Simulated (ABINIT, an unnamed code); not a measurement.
# CaS (Oldhamite): one GW calculation in two programs, part 2 of 2

Aim: repeat a many-body step on CaS (Oldhamite) in a second program.

ABINIT 10.8.3.22 (patched build) and the unnamed code; LDA and many-body steps on it, plane waves. Known limits of the many-body steps: not at the basis limit; coarse k mesh.

So far. Step 3 (Screening, 4×4×4 mesh, 50 bands, screening to 114.3 eV): Local fields lower ε∞ by 14 %. On a Γ-centred mesh this coarse the value itself is usually too large, while a short band sum pulls it down. Step 4 (ABINIT, norm-conserving, Godby-Needs plasmon pole): The gap on the mesh goes from 2.14 eV to 4.15 eV, a correction of +2.01 eV.

The database entry behind the starting cell differs from later determinations by our own check (0.1 to 0.3 % short, probably kX units), so it need not match the best structure at ambient conditions.

### 6. ABINIT, norm-conserving, contour deformation

This step: G0W0 on LDA, plane waves, norm-conserving pseudopotentials.

run.abi reads:

```
acell 3*1.0 Angstrom
rprim 
  -0.000000000000 2.843000000000 2.843000000000
  2.843000000000 -0.000000000000 2.843000000000
  2.843000000000 2.843000000000 -0.000000000000
ntypat 2
znucl 20 16
natom 2
typat 1 2
xred 
  0.000000000000 0.000000000000 0.000000000000
  0.500000000000 0.500000000000 0.500000000000
pp_dirpath "pseudos"
pseudos "Ca.upf, S.upf"
ecut 30
ngkpt 4 4 4
nshiftk 1
shiftk 0 0 0
kptopt 1
chksymbreak 0
istwfk *1
occopt 1
irdwfk 1
optdriver 4
nband 50
gwcalctyp 2
ecutsigx 30
symsigma 1
nkptgw 2
kptgw 
  0.0000000000 0.0000000000 0.0000000000
  0.5000000000 0.5000000000 0.0000000000
bdgw 
  6 12
  7 10
ecuteps 4.2
irdscr 1
indata_prefix "in"
outdata_prefix "out"
tmpdata_prefix "tmp"
```

Launch:

```
abinit run.abi > log
```

Numbers of over 12 decimals in the logs are rounded to 6 here.

The log of the run:

```text
.Version 10.8.3.22 of ABINIT. v10.8.2 released Aug 2026.

 Symmetries : space group Fm -3 m (#225); Bravais cF (face-center cubic)
[... echo of the input left out ...]
== DATASET  1 ==================================================================
-   mpi_nproc: 1, omp_nthreads: -1 (-1 if OMP is not activated)

--- !DatasetInfo
iteration_state: {dtset: 1, }
dimensions: {natom: 2, nkpt: 8, mband: 50, nsppol: 1, nspinor: 1, nspden: 1, mpw: 2468, }
cutoff_energies: {ecut:  30.0, pawecutdg:  -1.0, }
electrons: {nelect:   1.60000000E+01, charge:   0.00000000E+00, occopt:   1.00000000E+00, tsmear:   1.00000000E-02, }

 SIGMA: Calculation of the GW corrections

 Based on a program developped by R.W. Godby, V. Olevano, G. Onida, and L. Reining.
 Incorporated in ABINIT by V. Olevano, G.-M. Rignanese, and M. Torrent.
.Using double precision arithmetic ; gwpc =  8

[... cell and pseudopotentials left out ...]
--------------------------------------------------------------------------------

 ==== K-mesh for the wavefunctions ====
 Number of points in the irreducible wedge :     8
[... list of points left out ...]
 Together with 48 symmetry operations and time-reversal symmetry
 yields    64 points in the full Brillouin Zone.

 ==== Q-mesh for screening function ====
 Number of points in the irreducible wedge :     8
[... list of points left out ...]
 Together with 48 symmetry operations and time-reversal symmetry
 yields    64 points in the full Brillouin Zone.

 vcoul_init : cutoff-mode = AUXILIARY_FUNCTION
 q-points for optical limit:   1
     1)      0.000010    0.000020    0.000030
 setmesh: FFT mesh size selected  =    40x   40x   40
          total number of points  =        64000

 Number of electrons calculated from density =   16.0000; Expected =   16.0000
[...]
number of omega for Sigma on real axis              0
 max omega for Sigma on real axis  [eV]           0.00
 zcut for avoiding poles [eV]                     0.10

 EPSILON^-1 parameters (SCR file):
 dimension of the eps^-1 matrix on file            137
 dimension of the eps^-1 matrix used               137
 number of plane-waves for wavefunctions          2421
 number of bands                                    50
 number of q-points in IBZ                           8
 number of frequencies                              24
 number of real frequencies                         16
 number of imag frequencies                          8

 matrix elements of self-energy operator (all in [eV])

 Perturbative Calculation

--- !SelfEnergy_ee
iteration_state: {dtset: 1, }
kpoint     : [   0.000,    0.000,    0.000, ]
spin       : 1
KS_gap     :    3.902
QP_gap     :    5.412
Delta_QP_KS:    1.509
data: !SigmaeeData |
     Band     E0 <VxcDFT>   SigX SigC(E0)      Z dSigC/dE  Sig(E)    E-E0       E
        6   4.004 -13.024 -16.098   2.149   0.756  -0.323 -13.723  -0.699   3.304
        6   0.000   0.000   0.000   0.000   0.000   0.000   0.000   0.000   0.000
        7   4.004 -13.024 -16.098   2.149   0.756  -0.323 -13.723  -0.699   3.304
[...]
--- !SelfEnergy_ee
iteration_state: {dtset: 1, }
kpoint     : [   0.500,    0.500,    0.000, ]
spin       : 1
KS_gap     :    2.965
QP_gap     :    5.016
Delta_QP_KS:    2.051
data: !SigmaeeData |
     Band     E0 <VxcDFT>   SigX SigC(E0)      Z dSigC/dE  Sig(E)    E-E0       E
[...]
10   9.468 -15.088  -8.111  -4.042   0.765  -0.307 -12.842   2.246  11.714
       10   0.000   0.000   0.000  -0.001   0.000   0.000  -0.001  -0.001  -0.001

== END DATASET(S) ==============================================================
================================================================================

 -outvars: echo values of variables after computation  --------
           etotal      0.0000000000E+00
            nband          50
             nkpt           8
          spgroup         225
 [... the other variables as echoed above ...]

 Calculation completed.
```

Numbers from this step:

- G0W0 gap on the points computed: 4.126 eV
- starting gap on the mesh: 2.141 eV
- k of the valence top: 0, 0, 0
- k of the conduction bottom: 0.5, 0.5, 0
- Z at the valence top: 0.756
- Z at the conduction bottom: 0.795
- least direct G0W0 gap on the computed points: 5.016 eV

Against G0W0 in ABINIT (4×4×4 mesh, 50 bands, screening to 114.3 eV, Godby-Needs plasmon pole), the gap moves by −0.020 eV.

### 7. The unnamed code, norm-conserving, Godby-Needs plasmon pole

This step: unnamed code; G0W0 on LDA, plane waves, norm-conserving pseudopotentials.

Now the one-shot GW correction: screening in the RPA, then the self-energy of the levels asked for.

input.yaml reads:

```yaml
crystal:
  lattice:
    - [0.0, 2.843, 2.843]
    - [2.843, 0.0, 2.843]
    - [2.843, 2.843, 0.0]
  atoms:
    - { symbol: Ca, position: [0.0, 0.0, 0.0] }
    - { symbol: S, position: [0.5, 0.5, 0.5] }
kpoints:
  mp_grid: { grid: [4, 4, 4] }
hamiltonian:
  xc: lda
  pseudopotentials: { kind: nc, accuracy: standard }
scf:
  occupations: { method: fixed }
gw:
  n_empty_bands: 42
  ecut_chi: 114.29
  qp_bands: [v2, c2]
  qp_kpoints: [[0.0, 0.0, 0.0], [0.5, 0.5, 0.0]]
  screening: { model: godby_needs }
  pair_densities: pseudo
  plasmon_pole_fit_frequency: 21.9097
basis:
  ecutwfc: 816.34
```

Launch:

```
dft run input.yaml --threads 1 --pin off --max-ram 1382MiB --backend cpu --events-out ev --progress --plain --runs-dir out
```

The log of the run:

```text
Warning: basis.ecutwfc = 816.34 eV is below the records' recommended 979.609905 eV, and the density's cutoff is lower with it unless basis.ecutrho_ratio is high enough to keep the records' density cutoff: compare with a run at a higher cutoff
Engine: dft, aarch64-unknown-linux-gnu
Pseudopotentials: kind: nc
Pseudopotential: Ca, nc, valence charge 10, recommended cutoff 979.609905 eV (normal), Ca.nc.paw (PseudoDojo's, or run here from an input of PseudoDojo's; its table is named by hamiltonian.pseudopotentials.accuracy)
Pseudopotential: S, nc, valence charge 6, recommended cutoff 734.707429 eV (normal), S.nc.paw (PseudoDojo's, or run here from an input of PseudoDojo's; its table is named by hamiltonian.pseudopotentials.accuracy)
Functional definition: SPW92
  exchange = slater_x
  correlation = pw_c
Crystal: 2 atoms, lattice volume = 45.958 Å³
Basis set: ecut = 816.34 eV, 2421 PW (Γ)
Bands: 12, of which v1, the nominal top of the filled ones, is band 8 counted from 1 (7 counted from 0)
Symmetry: 48 space group operations
Space group: Fm-3m (ITA 225), of the structure as read, at distance tolerance 3.6e-5 Å
k-points: 8 of 64
Non-local potential: Ca, projectors of the file, l = 0: 2, l = 1: 2, l = 2: 2
Non-local potential: S, projectors of the file, l = 0: 2, l = 1: 2, l = 2: 2
Initial density: superposition of atomic densities (chi_scale 0.1, normalization cell, long waves kept (reshape's long-wave potential 0.00 eV rms))
Initial wavefunctions: pseudopotential atomic-orbital guess
Functional: x = slater, c = lda
SCF iter   1: F=—  HF=-1358.149958 eV  |F-HF|=—  |Δ(HF+E_count)|=         —  Δρ=3.92e-2  dr2=9.09e-1  ethr=3.10e-3  ⟨swp⟩=6.1  Hψ=644  notcnv=0  defer=9
preconditioner: auto → none  [insulator: Δε(μ)=1.523 eV  Ē_g=8.188 eV  n_scr=14 (ndim 8)  ℏωp=15.5 eV  f_vac=0.000  ε∞_Penn≈4.6]
SCF iter   2: F=—  HF=-1357.823762 eV  |F-HF|=—  |Δ(HF+E_count)|=   3.26e-1  Δρ=1.39e-2  dr2=1.18e-1  ethr=3.10e-3  ⟨swp⟩=3.5  Hψ=282  notcnv=0  defer=10
SCF iter   3: F=—  HF=-1357.797387 eV  |F-HF|=—  |Δ(HF+E_count)|=   2.64e-2  Δρ=6.10e-3  dr2=1.28e-2  ethr=7.39e-4  ⟨swp⟩=2.4  Hψ=150  notcnv=0  defer=10
SCF iter   4: F=—  HF=-1357.796051 eV  |F-HF|=—  |Δ(HF+E_count)|=   1.34e-3  Δρ=2.27e-3  dr2=2.28e-3  ethr=7.99e-5  ⟨swp⟩=3.0  Hψ=137  notcnv=0  defer=12
SCF iter   5: F=—  HF=-1357.795741 eV  |F-HF|=—  |Δ(HF+E_count)|=   3.10e-4  Δρ=4.09e-4  dr2=6.95e-5  ethr=1.42e-5  ⟨swp⟩=4.1  Hψ=183  notcnv=0  defer=13
SCF iter   6: F=—  HF=-1357.795739 eV  |F-HF|=—  |Δ(HF+E_count)|=   1.60e-6  Δρ=3.07e-5  dr2=5.64e-7  ethr=4.34e-7  ⟨swp⟩=2.4  Hψ=159  notcnv=0  defer=13
SCF iter   7: F=-1357.795739 eV  HF=-1357.795739 eV  |F-HF|=9.39e-10  |Δ(HF+E_count)|=   1.98e-9  Δρ=2.15e-6  dr2=1.88e-9  ethr=6.25e-10  ⟨swp⟩=7.8  Hψ=592  notcnv=0
SCF 1 converged in 7 iterations: F = -1357.795739 eV  dr2 = 1.88e-9
NSCF: frozen V_eff on 8 k-points
G₀W₀ screening: q 1/8
[... further progress lines ...]
NSCF: frozen V_eff on 1 k-points
SCF converged after 7 iterations
Free energy (F): -1357.795739 eV
Harris-Foulkes:  -1357.795739 eV  (|F-HF|=9.39e-10)
Internal energy: -1357.795739 eV  (E = F + TS)
E sigma→0 (E₀):  -1357.795739 eV
Fermi energy:    5.870613 eV
--- Per-component energies (eV) ---
  E_band       = -134.973570
  E_kinetic    = 466.809152
  E_local      = -966.616735  (includes V_loc(G=0)·N_el)
  E_nonlocal   = 127.242674
  E_hartree    = 255.288469
  E_xc         = -285.385206
  E_vxc        = -272.984732  (∫ρ·V_xc dr)
  E_ewald      = -955.134092
  E_smearing   = -0.000000  (= −TS)
  E_closure    = -0.000000  (closes the sum)
  Σ components = -1357.795739   (vs F -1357.795739, Δ=0.00e0)
--- Band table (eV; the first three rows and the last of 8) ---
  k-point 0: bands = [... 4 lower, -5.4473, 5.8706, 5.8706, 5.8706, 9.7664, 9.8234, 9.8234, 9.8234]
  k-point 1: bands = [... 4 lower, -5.0520, 3.9759, 5.1727, 5.1727, 9.9409, 10.6417, 10.6417, 11.9131]
  k-point 2: bands = [... 4 lower, -4.6045, 2.6770, 4.6703, 4.6703, 10.8854, 11.7554, 11.8832, 11.8832]
  k-point 7: bands = [... 4 lower, -4.6823, 4.0357, 4.0357, 4.2666, 10.5090, 10.5090, 11.6822, 12.1513]
--- G₀W₀: ω_p = 21.9097 eV, 64 q-points, 42 empty bands' worth ---
  eigenvalues of the whole cell's RPA ε∞ on this k-mesh (on a slab, of 1 + 4πα/V) = 5.4386, 5.4386, 5.4386; static W/v taken at q = 0 is 0.183870
  GN-PPA: 239340/1027495 pairs with Re ω̃² < 0 across q-mesh
  bands read: the sum over 50 bands ends inside a degenerate multiplet in 2 slots, whose members it reads at an even weight; the widest, k=0: bands 49 to 51 (counted from 1) at 2/3 each
    ik  band        ε_KS         Σx   Σc(E_QP)       V_xc       Z   E_QP_lin       E_QP  E_QP is
     0     7      5.8706   -16.2056     2.4155   -13.0206  0.7807     5.0971     5.1011  root
     0     8      5.8706   -16.2056     2.4155   -13.0206  0.7807     5.0971     5.1011  root
     0     9      9.7664    -5.0954    -4.0058    -9.8710  0.8138    10.5405    10.5363  root
     0    10      9.8234    -6.1729    -4.5047   -12.3835  0.8067    11.5537    11.5294  root
     6     7      5.0452   -16.0923     2.6491   -12.5939  0.7790     4.1906     4.1959  root
     6     8      5.0452   -16.0923     2.6491   -12.5939  0.7790     4.1906     4.1959  root
     6     9      8.0009    -5.4326    -3.8475   -10.5025  0.8159     9.2338     9.2234  root
     6    10     11.3232    -8.1159    -4.7678   -15.0913  0.8003    13.5753    13.5308  root
```

The job ended after 4 s (1 thread; peak memory 0.28 GiB).

In the SCF lines HF is the Harris–Foulkes energy and dr2 the Hartree energy of the density residual, in eV; the loop may stop once dr2 is under the threshold and the program's other checks hold. Hψ counts applications of the Hamiltonian.

Numbers from this step:

```
G0W0 gap on the points computed : 4.122 eV
starting gap on the mesh        : 2.130 eV
Z at the valence top            : 0.7807
Z at the conduction bottom      : 0.8159
k of the valence top            : 0, 0, 0
k of the conduction bottom      : 0, -0.5, -0.5
gap by the linearised equation  : 4.137 eV
```

Against G0W0 in ABINIT (4×4×4 mesh, 50 bands, screening to 114.3 eV, Godby-Needs plasmon pole), the gap moves by −0.024 eV.

### 8. The unnamed code, PAW, contour deformation

This step: G0W0 on LDA, plane waves, PAW.

input.yaml, the sections that differ from step 7:

```yaml
hamiltonian:
  xc: lda
gw:
  n_empty_bands: 42
  ecut_chi: 114.29
  qp_bands: [v2, c2]
  qp_kpoints: [[0.0, 0.0, 0.0], [0.5, 0.5, 0.0]]
  screening: { model: contour_deformation }
# crystal, kpoints, scf: as in step 7
# basis: removed
```

The log of the run:

```text
[...]
Crystal: 2 atoms, lattice volume = 45.958 Å³
Basis set: ecut = 420 eV, 893 PW (Γ)
Bands: 12, of which v1, the nominal top of the filled ones, is band 8 counted from 1 (7 counted from 0)
Symmetry: 48 space group operations
[...]
k-points: 8 of 64
[...]
SCF iter   1: F=—  HF=-2646.654363 eV  |F-HF|=—  |Δ(HF+E_count)|=         —  Δρ=5.45e-3  dr2=1.22e-2  ethr=1.77e-3  ⟨swp⟩=4.0  Hψ=534  notcnv=0  defer=6
[...]
SCF iter   6: F=-2646.650497 eV  HF=-2646.650497 eV  |F-HF|=8.44e-10  |Δ(HF+E_count)|=   1.16e-8  Δρ=2.57e-6  dr2=1.43e-9  ethr=3.46e-10  ⟨swp⟩=3.1  Hψ=485  notcnv=0
SCF 1 converged in 6 iterations: F = -2646.650497 eV  dr2 = 1.43e-9
[...]
NSCF: frozen V_eff on 8 k-points
G₀W₀ screening: q 1/8
[... further progress lines ...]
[...]
SCF converged after 6 iterations
Free energy (F): -2646.650497 eV
[...]
Internal energy: -2646.650497 eV  (E = F + TS)
E sigma→0 (E₀):  -2646.650497 eV
Fermi energy:    5.800245 eV
[...]
--- Band table (eV; the first three rows and the last of 8) ---
  k-point 0: bands = [... 4 lower, -5.5185, 5.8002, 5.8002, 5.8002, 9.6960, 9.7533, 9.7533, 9.7533]
  k-point 1: bands = [... 4 lower, -5.1228, 3.9042, 5.1022, 5.1022, 9.8696, 10.5721, 10.5721, 11.8442]
  k-point 2: bands = [... 4 lower, -4.6748, 2.6044, 4.5998, 4.5998, 10.8108, 11.6880, 11.8161, 11.8161]
  k-point 7: bands = [... 4 lower, -4.7526, 3.9637, 3.9637, 4.1953, 10.4393, 10.4393, 11.6108, 12.0844]
--- G₀W₀: contour deformation, 6 samples at zero and on the imaginary axis and 2 off it, 64 q-points, 42 empty bands' worth ---
[...]
`?` marks the rows in doubt; gw_qp.tsv's column doubts and the gw_qp event give each row's grounds
[...]
0     7      5.8002   -18.1263     2.3819   -15.3298  0.7616     5.3831     5.3856  root
     0     8      5.8002   -18.1263     2.3819   -15.3298  0.7616     5.3831     5.3856  root
     0     9      9.6960    -6.7973    -3.9926   -11.6879  0.7978    10.6057    10.5940  root
     0    10      9.7533    -6.5811    -4.6582   -13.0498  0.7824    11.6325    11.5637  root
     6     7      4.9740   -17.8255     2.6343   -14.6708  0.7556     4.4491     4.4536  root
     6     8      4.9740   -17.8255     2.6343   -14.6708  0.7556     4.4491     4.4536  root
     6     9      7.9290    -5.6721    -3.8971   -10.8976  0.7990     9.2838     9.2573  root
     6    10     11.2546    -8.7728    -5.0594   -16.1495  0.7706    13.7112    13.5719  root ?
```

It took 2.5 s on 1 thread; peak memory 0.26 GiB.

Numbers from this step:

```
G0W0 gap on the points computed : 3.872 eV
starting gap on the mesh        : 2.129 eV
Z at the valence top            : 0.7616
Z at the conduction bottom      : 0.7990
k of the valence top            : 0, 0, 0
k of the conduction bottom      : 0, -0.5, -0.5
gap by the linearised equation  : 3.901 eV
```

Against G0W0 in ABINIT (4×4×4 mesh, 50 bands, screening to 114.3 eV, contour deformation), the gap moves by −0.254 eV.

### 9. The unnamed code, norm-conserving, contour deformation

This step: G0W0 on LDA, plane waves, norm-conserving pseudopotentials.

input.yaml: that of step 8 with these lines changed.

```diff
@@ -12,2 +12,3 @@
   xc: lda
+  pseudopotentials: { kind: nc, accuracy: standard }
 scf:
@@ -20 +21,4 @@
   screening: { model: contour_deformation }
+  pair_densities: pseudo
+basis:
+  ecutwfc: 816.34
```

The log of the run:

```text
[...]
Crystal: 2 atoms, lattice volume = 45.958 Å³
Basis set: ecut = 816.34 eV, 2421 PW (Γ)
Bands: 12, of which v1, the nominal top of the filled ones, is band 8 counted from 1 (7 counted from 0)
Symmetry: 48 space group operations
[...]
k-points: 8 of 64
[...]
0     9      9.7664    -5.0954    -4.0052    -9.8710  0.7971    10.5453    10.5369  root
     0    10      9.8234    -6.1729    -4.5434   -12.3835  0.7825    11.5469    11.4906  root
     6     7      5.0452   -16.0923     2.6880   -12.5939  0.7543     4.2234     4.2348  root
     6     8      5.0452   -16.0923     2.6880   -12.5939  0.7543     4.2234     4.2348  root
     6     9      8.0009    -5.4326    -3.8345   -10.5025  0.7990     9.2588     9.2362  root
     6    10     11.3232    -8.1159    -4.8638   -15.0913  0.7708    13.5422    13.4348  root ?
[key lines of the parts left out:]
SCF converged after 7 iterations
Free energy (F): -1357.795739 eV
Fermi energy:    5.870613 eV
```

The job ended after 4.1 s (1 thread; peak memory 0.26 GiB).

This step gave:

| Item | Value |
| --- | --- |
| G0W0 gap on the points computed | 4.112 eV |
| starting gap on the mesh | 2.130 eV |
| k of the valence top | 0, 0, 0 |
| k of the conduction bottom | 0, -0.5, -0.5 |
| gap by the linearised equation | 4.143 eV |

Against G0W0 in ABINIT (4×4×4 mesh, 50 bands, screening to 114.3 eV, contour deformation), the gap moves by −0.014 eV.

### 10. Side by side

Times are wall times on the hardware named with each run, good to a factor of about two. A run's time includes the screening step that it read.

```csv
run,mesh,bands,screening cutoff (eV),DFT gap (eV),gap on the mesh (eV),direct (eV),ε∞ used,time
"ABINIT, norm-conserving, Godby-Needs plasmon pole",4×4×4,50,114.3,2.141,4.146,5.050,5.42,-
"ABINIT, norm-conserving, contour deformation",4×4×4,50,114.3,2.141,4.126,5.016,5.45,-
"unnamed code, norm-conserving, Godby-Needs plasmon pole",4×4×4,50,114.29,2.130,4.122,-,5.44,4 s
"unnamed code, PAW, contour deformation",4×4×4,50,114.29,2.129,3.872,-,5.44,2.5 s
"unnamed code, norm-conserving, contour deformation",4×4×4,50,114.29,2.130,4.112,-,5.44,4.1 s
```

### 11. Summary of results

- ABINIT, norm-conserving, Godby-Needs plasmon pole: 4.146 eV
- ABINIT, norm-conserving, contour deformation: 4.126 eV
- unnamed code, norm-conserving, Godby-Needs plasmon pole: 4.122 eV
- unnamed code, PAW, contour deformation: 3.872 eV
- unnamed code, norm-conserving, contour deformation: 4.112 eV
- known limits: not at the basis limit; coarse k mesh

In words: unnamed code, norm-conserving, Godby-Needs plasmon pole lies −0.024 eV from ABINIT, norm-conserving, Godby-Needs plasmon pole; the starts differ by −0.011 eV and the shifts by −0.013 eV. The unnamed code solves the quasiparticle equation for its root while ABINIT linearises it; linearised, the unnamed code gives 4.137 eV, −0.009 eV from ABINIT. The unnamed code, PAW, contour deformation lies −0.254 eV from ABINIT, norm-conserving, contour deformation; the starts differ by −0.012 eV and the shifts by −0.242 eV. The unnamed code solves the quasiparticle equation for its root while ABINIT linearises it; linearised, the unnamed code gives 3.901 eV, −0.225 eV from ABINIT. The unnamed code, norm-conserving, contour deformation lies −0.014 eV from ABINIT, norm-conserving, contour deformation; the starts differ by −0.011 eV and the shifts by −0.003 eV. The unnamed code solves the quasiparticle equation for its root while ABINIT linearises it; linearised, the unnamed code gives 4.143 eV, +0.017 eV from ABINIT. Rows with PAW differ in potentials and in the treatment of core-valence exchange; only pairs with norm-conserving files and the same frequency model test the programs themselves. The unnamed code builds its density on the GW mesh itself and its time holds the whole chain; ABINIT read a density from a denser mesh. Bands and cutoff are finite, so the gap is not at the basis limit. The miss can reach some tenths of an eV and take either sign; the mesh is an error of its own. In the G0W0 runs levels were corrected at 2 k points alone, so a gap called «on the mesh» is the least over those, and an edge elsewhere would be missed. The 4×4×4 mesh is coarse for this cell (its supercell is 16 Å along the shortest edge). The RPA ε∞ on it, from the LDA start, is 5.44; such meshes misread the long-range screening, most where the gap is narrow.

[Paths, hosts, dates, memory and timing lines, banners, echoed tables and standing remarks are left out of the program output.]

[Logs are printed without paths, hosts, clocks, repeated set-up lines and the standing remarks that a program may print on its own settings, such as how far it seeks lower states.]

[Runs of the session that timed out or met a known fault of the program may be left out.]

[Hosts, paths, dates, database ids (printed as entryN), source tags and the programs' standing remarks are cut or masked in the printed files.]

[G0W0 gaps are taken among the corrected bands and points alone; a level outside them can change the order at an edge.]

[Where the unnamed code stands beside ABINIT at settings called matched, ABINIT's density can come from a denser mesh and the files from another edition; pairs whose starting gaps differed by over 0.03 eV were left out, so agreement reads better than it is.]
